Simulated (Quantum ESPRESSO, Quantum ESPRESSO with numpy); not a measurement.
# MgO (Periclase) under biaxial strain, [111] free, part 2 of 2

How do the gap, the valleys and the masses of MgO (Periclase) change in a film strained to its substrate, grown along [111]? The cell was relaxed beforehand at this level; its volume lies 2.5 % over that of the starting entry.

Quantum ESPRESSO 7.5; DFT PBE, scalar-relativistic, plane waves, PseudoDojo norm-conserving pseudopotentials, table sr-pbe-0.4.1-standard.

So far, gap (eV): step 4 (band edges, strain +0 %) 4.49; step 8 (strain 0.005) 4.38; step 10 (strain -0.01) 4.62; step 12 (strain 0.01) 4.27; step 14 (strain -0.015) 4.68.

The database entry behind the starting cell differs from later determinations by our own check (about 0.1 % long), so it need not match the best structure at ambient conditions.

### 16. Band edges, strain +1.5 %

File bands.in:

```
&control
  verbosity = 'high'
   calculation = 'bands'
   prefix = 'x'
   outdir = './tmp'
   pseudo_dir = './pseudo'
/
&system
  nbnd = 16
   ibrav = 0
   nat = 2
   ntyp = 2
   ecutwfc = 84.0
   occupations = 'smearing'
   smearing = 'gaussian'
   degauss = 0.001
/
&electrons
  diago_full_acc = .true.
  diago_thr_init = 1.0d-9
   conv_thr = 1.0d-10
   mixing_beta = 0.7
   electron_maxstep = 100
/
ATOMIC_SPECIES
 Mg     24.3050  Mg.upf
 O      15.9990  O.upf
CELL_PARAMETERS angstrom
    -0.027966719    2.129869233    2.129869233
     2.129869233   -0.027966719    2.129869233
     2.129869233    2.129869233   -0.027966719
ATOMIC_POSITIONS crystal
 Mg     0.000000000   0.000000000   0.000000000
 O      0.500000000   0.500000000   0.500000000
K_POINTS crystal
 106
   0.000000000  0.000000000  0.000000000 1
  -0.000035608  0.002711834  0.002711834 1
   0.002711834 -0.000035608  0.002711834 1
   0.002711834  0.002711834 -0.000035608 1
   0.001892377  0.001892377  0.003835112 1
  -0.001942735  0.001942735  0.000000000 1
   0.001892377  0.003835112  0.001892377 1
  -0.001942735  0.000000000  0.001942735 1
      [... 98 more points cut here ...]
```

Launch:

```console
$ OMP_NUM_THREADS=1 mpirun -n 4 pw.x -nk 4 -in bands.in > bands.out
```

Elapsed: 5.3 s, on 4 MPI ranks of Intel Xeon Platinum 8488C (Sapphire Rapids), shared host; peak memory 0.14 GiB; 20 s of CPU time.

Principal masses from central differences at 0.008 and 0.03 1/Å; none where several bands meet, where no mass tensor could be fitted or where the gap at the point is too small for a parabola; 0.04 and 0.08 1/Å away from Γ, extrapolated to zero step, since the plane-wave count jumps with k. Band extrema:

```tsv
band	point	k1	k2	k3	valleys in the zone	degeneracy	E - E_VBM (eV)	direct gap there (eV)	m1 (m_e)	m2 (m_e)	m3 (m_e)	DOS mass of one valley (m_e)	conductivity mass (m_e)	non-parabolicity (1/eV)
conduction	Γ	0	0	0	1	1	4.165	4.165	0.328	0.328	0.336	0.331	0.33	-
valence	Γ	0	0	0	1	1	0	4.165	0.335	3.76	3.76	1.68	0.853	-
```

The gap is 4.165 eV, -328 meV against the first member of the series.

### 17. Cell, strain -2 %

File scf.in:

```
&control
   calculation = 'scf'
   prefix = 'x'
   outdir = './tmp'
   pseudo_dir = './pseudo'
   tprnfor = .true.
   tstress = .true.
/
&system
   ibrav = 0
   nat = 2
   ntyp = 2
   ecutwfc = 84.0
   occupations = 'smearing'
   smearing = 'gaussian'
   degauss = 0.001
/
&electrons
   conv_thr = 1.0d-10
   mixing_beta = 0.7
   electron_maxstep = 100
/
ATOMIC_SPECIES
 Mg     24.3050  Mg.upf
 O      15.9990  O.upf
CELL_PARAMETERS angstrom
     0.037831739    2.121259555    2.121259555
     2.121259555    0.037831739    2.121259555
     2.121259555    2.121259555    0.037831739
ATOMIC_POSITIONS crystal
 Mg     0.000000000   0.000000000   0.000000000
 O      0.500000000   0.500000000   0.500000000
K_POINTS automatic
 8 8 8 0 0 0
```

Launch:

```console
$ OMP_NUM_THREADS=1 mpirun -n 4 pw.x -nk 4 -in scf.in > scf.out
```

Elapsed: 4.7 s, on 4 MPI ranks; peak memory 0.14 GiB.

With a free strain of +0.67 %, built into this cell, the stress on the free axis is gone.

### 18. Band edges, strain -2 %

File bands.in:

```
&control
  verbosity = 'high'
   calculation = 'bands'
   prefix = 'x'
   outdir = './tmp'
   pseudo_dir = './pseudo'
/
&system
  nbnd = 16
   ibrav = 0
   nat = 2
   ntyp = 2
   ecutwfc = 84.0
   occupations = 'smearing'
   smearing = 'gaussian'
   degauss = 0.001
/
&electrons
  diago_full_acc = .true.
  diago_thr_init = 1.0d-9
   conv_thr = 1.0d-10
   mixing_beta = 0.7
   electron_maxstep = 100
/
ATOMIC_SPECIES
 Mg     24.3050  Mg.upf
 O      15.9990  O.upf
CELL_PARAMETERS angstrom
     0.037831739    2.121259555    2.121259555
     2.121259555    0.037831739    2.121259555
     2.121259555    2.121259555    0.037831739
ATOMIC_POSITIONS crystal
 Mg     0.000000000   0.000000000   0.000000000
 O      0.500000000   0.500000000   0.500000000
K_POINTS crystal
 106
   0.000000000  0.000000000  0.000000000 1
   0.000048169  0.002700872  0.002700872 1
   0.002700872  0.000048169  0.002700872 1
   0.002700872  0.002700872  0.000048169 1
   0.001943865  0.001943865  0.003819609 1
  -0.001875744  0.001875744  0.000000000 1
   0.001943865  0.003819609  0.001943865 1
  -0.001875744  0.000000000  0.001875744 1
      [... 98 more points cut here ...]
```

Launch:

```console
$ OMP_NUM_THREADS=1 mpirun -n 4 pw.x -nk 4 -in bands.in > bands.out
```

The job ended after 5 s (4 MPI ranks; peak memory 0.14 GiB).

Principal masses from central differences at 0.008 and 0.03 1/Å; none where several bands meet, where no mass tensor could be fitted or where the gap at the point is too small for a parabola; 0.04 and 0.08 1/Å away from Γ, extrapolated to zero step, since the plane-wave count jumps with k. Band extrema:

```tsv
band	point	k1	k2	k3	valleys in the zone	degeneracy	E - E_VBM (eV)	direct gap there (eV)	m1 (m_e)	m2 (m_e)	m3 (m_e)	DOS mass of one valley (m_e)	conductivity mass (m_e)	non-parabolicity (1/eV)
conduction	Γ	0	0	0	1	1	4.738	4.738	0.342	0.358	0.358	0.353	0.353	-
valence	Γ	0	0	0	1	2	0	4.738	-	-	-	-	-	-
```

The gap is 4.738 eV, +244 meV against the first member of the series.

### 19. Cell, strain +2 %

Changes to scf.in since step 17:

```diff
@@ -26,5 +26,5 @@
 CELL_PARAMETERS angstrom
-     0.037831739    2.121259555    2.121259555
-     2.121259555    0.037831739    2.121259555
-     2.121259555    2.121259555    0.037831739
+    -0.037385733    2.131079953    2.131079953
+     2.131079953   -0.037385733    2.131079953
+     2.131079953    2.131079953   -0.037385733
 ATOMIC_POSITIONS crystal
```

Launch:

```console
$ OMP_NUM_THREADS=1 mpirun -n 4 pw.x -nk 4 -in scf.in > scf.out
```

Elapsed: 4.8 s, on 4 MPI ranks; peak memory 0.14 GiB; 18 s of CPU time.

With a free strain of -0.64 %, built into this cell, the stress on the free axis is gone.

### 20. Band edges, strain +2 %

File bands.in:

```
&control
  verbosity = 'high'
   calculation = 'bands'
   prefix = 'x'
   outdir = './tmp'
   pseudo_dir = './pseudo'
/
&system
  nbnd = 16
   ibrav = 0
   nat = 2
   ntyp = 2
   ecutwfc = 84.0
   occupations = 'smearing'
   smearing = 'gaussian'
   degauss = 0.001
/
&electrons
  diago_full_acc = .true.
  diago_thr_init = 1.0d-9
   conv_thr = 1.0d-10
   mixing_beta = 0.7
   electron_maxstep = 100
/
ATOMIC_SPECIES
 Mg     24.3050  Mg.upf
 O      15.9990  O.upf
CELL_PARAMETERS angstrom
    -0.037385733    2.131079953    2.131079953
     2.131079953   -0.037385733    2.131079953
     2.131079953    2.131079953   -0.037385733
ATOMIC_POSITIONS crystal
 Mg     0.000000000   0.000000000   0.000000000
 O      0.500000000   0.500000000   0.500000000
K_POINTS crystal
 106
   0.000000000  0.000000000  0.000000000 1
  -0.000047601  0.002713375  0.002713375 1
   0.002713375 -0.000047601  0.002713375 1
   0.002713375  0.002713375 -0.000047601 1
   0.001884987  0.001884987  0.003837292 1
  -0.001952305  0.001952305  0.000000000 1
   0.001884987  0.003837292  0.001884987 1
  -0.001952305  0.000000000  0.001952305 1
      [... 98 more points cut here ...]
```

Launch:

```console
$ OMP_NUM_THREADS=1 mpirun -n 4 pw.x -nk 4 -in bands.in > bands.out
```

Run time: 5.2 s. Hardware: 4 MPI ranks; peak memory 0.14 GiB; 20 s of CPU time.

Principal masses from central differences at 0.008 and 0.03 1/Å; none where several bands meet, where no mass tensor could be fitted or where the gap at the point is too small for a parabola; 0.04 and 0.08 1/Å away from Γ, extrapolated to zero step, since the plane-wave count jumps with k. Band extrema:

```tsv
band	point	k1	k2	k3	valleys in the zone	degeneracy	E - E_VBM (eV)	direct gap there (eV)	m1 (m_e)	m2 (m_e)	m3 (m_e)	DOS mass of one valley (m_e)	conductivity mass (m_e)	non-parabolicity (1/eV)
conduction	Γ	0	0	0	1	1	4.058	4.058	0.324	0.324	0.334	0.327	0.327	-
valence	Γ	0	0	0	1	1	0	4.058	0.334	3.6	3.6	1.63	0.846	-
```

The gap is 4.058 eV, -436 meV against the first member of the series.

### 21. The series

This step: DFT PBE, scalar-relativistic, plane waves, PseudoDojo norm-conserving pseudopotentials, table sr-pbe-0.4.1-standard (Quantum ESPRESSO with numpy post-processing).

In-plane strain imposed, axis 111 free. Series, by row:

```tsv
imposed strain	strain of the first free axis	strain of the second free axis	pressure (GPa)	volume (Å³/atom)	gap (eV)	VBM	CBM	electron conductivity mass (m_e)	hole conductivity mass (m_e)	next valence level below the top (eV)
-0.02	0.00669	-	5.47	9.29	4.738	Γ	Γ	0.353	2.15	-
-0.015	0.00506	-	4.03	9.37	4.679	Γ	Γ	0.349	2.23	-
-0.01	0.00344	-	2.64	9.45	4.618	Γ	Γ	0.346	2.34	0.1019
-0.005	0.00176	-	1.32	9.529	4.557	Γ	Γ	0.342	2.51	0.0503
0	1.70e-4	-	0.03	9.61	4.494	Γ	Γ	0.34	2.57	-
0.005	-0.00146	-	-1.19	9.691	4.384	Γ	Γ	0.337	0.874	0.0465
0.01	-0.00309	-	-2.37	9.771	4.274	Γ	Γ	0.333	0.86	0.0926
0.015	-0.00473	-	-3.49	9.852	4.165	Γ	Γ	0.33	0.853	-
0.02	-0.00638	-	-4.57	9.933	4.058	Γ	Γ	0.327	0.846	-
```

### 22. Results

```json
{
 "strain -2 %": "gap 4.738 eV, electron conductivity mass 0.353 mₑ",
 "strain -1.5 %": "gap 4.679 eV, electron conductivity mass 0.349 mₑ",
 "strain -1 %": "gap 4.618 eV, electron conductivity mass 0.346 mₑ",
 "strain -0.5 %": "gap 4.557 eV, electron conductivity mass 0.342 mₑ",
 "strain +0 %": "gap 4.494 eV, electron conductivity mass 0.34 mₑ",
 "strain +0.5 %": "gap 4.384 eV, electron conductivity mass 0.337 mₑ",
 "strain +1 %": "gap 4.274 eV, electron conductivity mass 0.333 mₑ",
 "strain +1.5 %": "gap 4.165 eV, electron conductivity mass 0.33 mₑ",
 "strain +2 %": "gap 4.058 eV, electron conductivity mass 0.327 mₑ"
}
```

In words: Under compression the gap changes by +122 meV for each per cent of compression (line through 5 points, worst residual 1 meV). Under tension the gap changes by -218 meV for each per cent of tension (line through 5 points, worst residual 1 meV). At small strain the free axis responds with -0.32 times the imposed strain. The strain splits the valence top: the next level lies 102 meV below it at -1 % and 93 meV below it at +1 %. Without spin–orbit coupling, spacings that are not well above its splitting, and the hole masses, are not those of the real crystal. The structure type is kept, and no dislocations or phase changes relieve the strain. Valleys keep the names that they have in the unstrained crystal. Masses in the series are curvatures where the edge is a single band and thermal averages where it is degenerate or crowded, so they are not all alike in kind. Semilocal functionals usually give gaps that are too small, and light masses that are too light along with them.

[Launcher and loader lines and one remark on files are left out of these logs.]

[Logs are printed without paths, hosts, clocks, repeated set-up lines and the standing remarks that a program may print on its own settings, such as how far it seeks lower states.]

[Hosts, paths, dates, database ids (printed as entryN), source tags and the programs' standing remarks are cut or masked in the printed files.]
